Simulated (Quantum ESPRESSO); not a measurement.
# ZnS (F-43m): functionals and potentials for phonons, part 2 of 2

Wanted: the same phonon run on ZnS (F-43m) at several levels.

Quantum ESPRESSO 7.5; DFT LDA, scalar-relativistic, plane waves, PseudoDojo norm-conserving pseudopotentials.

So far, mean static dielectric tensor (ions relaxed, fixed cell): step 6 (modes with the sum rule) 9.02; step 11 (PBE PseudoDojo norm-conserving, cell volume +8.8 %) 9.59.

The database entry behind the starting cell differs from later determinations by our own check (about 0.1 % short), so it need not match the best structure at ambient conditions.

## 15. Self-consistent run for the response, PBEsol, PseudoDojo NC

File scf.in:

```
&CONTROL
  calculation = 'scf'
  prefix      = 'x'
  outdir      = './tmp'
  pseudo_dir  = './pseudo'
  tprnfor     = .true.
  tstress     = .true.
/
&SYSTEM
  ibrav       = 0
  nat         = 2
  ntyp        = 2
  ecutwfc     = 84.0
  occupations = 'fixed'
  nbnd        = 15
/
&ELECTRONS
  conv_thr         = 1.0d-12
  mixing_beta      = 0.7
  electron_maxstep = 100
/
ATOMIC_SPECIES
 Zn     65.3800  Zn.upf
 S      32.0600  S.upf
CELL_PARAMETERS angstrom
     0.000000000    2.679300948    2.679300948
     2.679300948    0.000000000    2.679300948
     2.679300948    2.679300948    0.000000000
ATOMIC_POSITIONS crystal
 Zn     0.250000000   0.250000000   0.250000000
 S      0.000000000   0.000000000   0.000000000
K_POINTS automatic
 8 8 8 0 0 0
```

The run is started by

```
$ OMP_NUM_THREADS=1 mpirun -n 4 pw.x -nk 4 -in scf.in > scf.out
```

Run time: 33 s. Hardware: 4 MPI ranks of Intel Xeon at 2.50GHz (Skylake/Cascade Lake), shared host; 1.9 min of CPU time.

This step gave:

```
pressure : -0.001 GPa
```

## 16. Zone-centre response, PBEsol, PseudoDojo NC

It starts from a fresh copy of the ground state of step 15.

File ph.in:

```
phonons
&INPUTPH
  prefix = 'x'
  outdir = './tmp'
  fildyn = 'g.dyn'
  tr2_ph = 1.0d-18
  epsil  = .true.
/
0.000000000000 0.000000000000 0.000000000000
```

The run is started by

```
$ OMP_NUM_THREADS=1 mpirun -n 4 ph.x -nk 4 -in ph.in > ph.out
```

The job ended after 13 min (4 MPI ranks; 46 min of CPU time).

Numbers from this step:

```
miss of the charge sum rule                                       : 0.01715 e
largest acoustic frequency at the zone centre before the sum rule : -4.5 cm⁻¹
highest optical zone-centre mode (no LO-TO term)                  : 278.1 cm⁻¹
lowest optical zone-centre mode                                   : 278.1 cm⁻¹
mean high-frequency dielectric constant                           : 6.245
largest Born charge in size (third of the trace)                  : 1.973 e
```

Born charge (rows field, columns displacement), before the sum rule (e), principal values of the symmetric part by kind of site:

| atom | atoms with these values | low | middle | high | mean |
| --- | --- | --- | --- | --- | --- |
| Zn1 | 1 | 1.96 | 1.96 | 1.96 | 1.96 |
| S2 | 1 | -1.97 | -1.97 | -1.97 | -1.97 |

In full for S2:

```
-1.97  0.00  0.00
 0.00 -1.97  0.00
 0.00  0.00 -1.97
```

The acoustic modes at Γ come out as far as 4.5 cm⁻¹ from zero, where they should vanish, a small numerical error; the Born charges miss their sum rule by 0.017 e, which is good.

## 17. Zone-centre analysis, PBEsol, PseudoDojo NC

File dynmat.in:

```
&INPUT
  fildyn = 'g.dyn'
  asr    = 'simple'
  fileig = 'dynmat.eig'
  lperm  = .true.
/
```

The run is started by

```
$ dynmat.x -in dynmat.in > dynmat.out
```

It took 0.92 s on 1 thread.

This step gave:

```
highest optical zone-centre mode (no LO-TO term) : 278.2 cm⁻¹
lowest optical zone-centre mode                  : 278.2 cm⁻¹
mean static dielectric constant                  : 9.211
```

Unit eigenvectors of the mass-weighted matrix after the sum rule; no LO-TO term. Modes at Γ, with each element's share of the kinetic energy:

| mode | frequency (cm⁻¹) | symmetry | Zn % | S % |
| --- | --- | --- | --- | --- |
| 1 | 0.0 | acoustic | 67 | 33 |
| 2 | 0.0 | acoustic | 67 | 33 |
| 3 | 0.0 | acoustic | 67 | 33 |
| 4 | 278.2 | T2 | 33 | 67 |
| 5 | 278.2 | T2 | 33 | 67 |
| 6 | 278.2 | T2 | 33 | 67 |

With PBEsol and PseudoDojo NC the highest optical mode lies at 278 cm⁻¹, -4.5 % from the first level, in a cell 3.5 % larger.

## 18. A frozen mode, PBEsol, PseudoDojo NC

File frozen.in:

```
&CONTROL
  calculation = 'scf'
  prefix      = 'x'
  outdir      = './tmp'
  pseudo_dir  = './pseudo'
  tprnfor     = .true.
/
&SYSTEM
  ibrav       = 0
  nat         = 2
  ntyp        = 2
  ecutwfc     = 84.0
  occupations = 'fixed'
  nbnd        = 15
/
&ELECTRONS
  conv_thr         = 1.0d-11
  mixing_beta      = 0.7
  electron_maxstep = 100
/
ATOMIC_SPECIES
 Zn     65.3800  Zn.upf
 S      32.0600  S.upf
CELL_PARAMETERS angstrom
     0.000000000    2.679300948    2.679300948
     2.679300948    0.000000000    2.679300948
     2.679300948    2.679300948    0.000000000
ATOMIC_POSITIONS crystal
 Zn     0.251372686   0.248627314   0.248627314
 S     -0.002799238   0.002799238   0.002799238
K_POINTS automatic
 8 8 8 0 0 0
```

The run is started by

```
$ OMP_NUM_THREADS=1 mpirun -n 4 pw.x -nk 4 -in frozen.in > frozen.out
```

The job ended after 89 s (4 MPI ranks; 5.1 min of CPU time).

Read from the output:

* gap on the k-mesh: 2.064 eV
* frequency from the forces: 278.1 cm⁻¹
* frequency from linear response: 278.2 cm⁻¹

The forces give 278.1 cm⁻¹ against 278.2 cm⁻¹ from linear response after the sum rule.

## 19. Modes along a direction of q (0 0 1)

File dynmat.in:

```
&INPUT
  fildyn = 'g.dyn'
  asr    = 'simple'
  fileig = 'dynmat.eig'
  q(1)   = 0.0
  q(2)   = 0.0
  q(3)   = 1.0
/
```

The run is started by

```
$ dynmat.x -in dynmat.in > dynmat.out
```

Wall time 0.91 s (1 thread).

Numbers from this step:

- highest mode moved by the LO-TO term: 337.9 cm⁻¹

Zone-centre frequencies as printed; negative means imaginary. Modes:

| mode | frequency (cm⁻¹) |
| --- | --- |
| 1 | 0 |
| 2 | 0 |
| 3 | 0 |
| 4 | 278.2 |
| 5 | 278.2 |
| 6 | 337.9 |

The field moves one mode, from 278 to 338 cm⁻¹; the others stay.

## 20. The ladder

Simple sum rule. Levels:

| functional | potentials | ecutwfc (Ry) | k mesh | volume (Å³/atom) | pressure (GPa) | gap (eV) | optical mode 1 (cm⁻¹) | optical mode 2 (cm⁻¹) | optical mode 3 (cm⁻¹) | mean ε∞ | CPU time (s) |
| --- | --- | --- | --- | --- | --- | --- | --- | --- | --- | --- | --- |
| LDA | PseudoDojo norm-conserving | 84 | 8x8x8 | 18.58 | 0 | 2.123 | 291.2 | 291.2 | 291.2 | 6.348 | 2858 |
| PBE | PseudoDojo norm-conserving | 84 | 8x8x8 | 20.21 | 0 | 2.008 | 259.5 | 259.5 | 259.5 | 6.089 | 2939 |
| PBEsol | PseudoDojo norm-conserving | 84 | 8x8x8 | 19.23 | 0 | 2.083 | 278.2 | 278.2 | 278.2 | 6.245 | 2863 |

## 21. Summary of results

| Property | Result |
| --- | --- |
| space group after relaxation | F-43m |
| volume per atom | 18.6 Å³ |
| gap on the k-mesh | 2.12 eV |
| highest optical zone-centre mode (no LO-TO term) | 291.2 cm⁻¹ |
| highest mode moved by the LO-TO term | 347.1 cm⁻¹ |
| mean high-frequency dielectric constant | 6.35 |
| largest Born charge in size (third of the trace) | 1.93 e |
| mean static dielectric constant | 9.02 |
| imaginary optical modes at the zone centre, first level (no q mesh in this session) | none |
| highest listed optical mode, LDA with PseudoDojo NC | 291.2 cm⁻¹ |
| highest listed optical mode, PBE with PseudoDojo NC | 259.5 cm⁻¹ |
| highest listed optical mode, PBEsol with PseudoDojo NC | 278.2 cm⁻¹ |

Counted from their means, the levels span 8.4 % in volume and 11.5 % in the highest listed mode. Levels with a larger cell give a softer mode. At the LDA level the optical modes of ZnS (F-43m) at the zone centre (no LO-TO term) lie at 291 cm⁻¹. Along the directions run, the highest mode that the macroscopic field moves lies at 347 cm⁻¹. Lattice motion raises the mean dielectric constant from 6.348 to 9.023. The Born charge of Zn is 1.910 e against a formal charge of +2, close to the ionic value. The Lyddane-Sachs-Teller relation holds: (ωLO/ωTO)² is 1.42 and ε₀/ε∞ is 1.42. These are harmonic frequencies at zero temperature: anharmonic shifts and linewidths and thermal expansion are left out.

[Host names and launcher messages were left out of these logs when they were recorded.]

[Logs are printed without paths, hosts, clocks, repeated set-up lines and the standing remarks that a program may print on its own settings, such as how far it seeks lower states.]

[Hosts, paths, dates, database ids (printed as entryN), source tags and the programs' standing remarks are cut or masked in the printed files.]
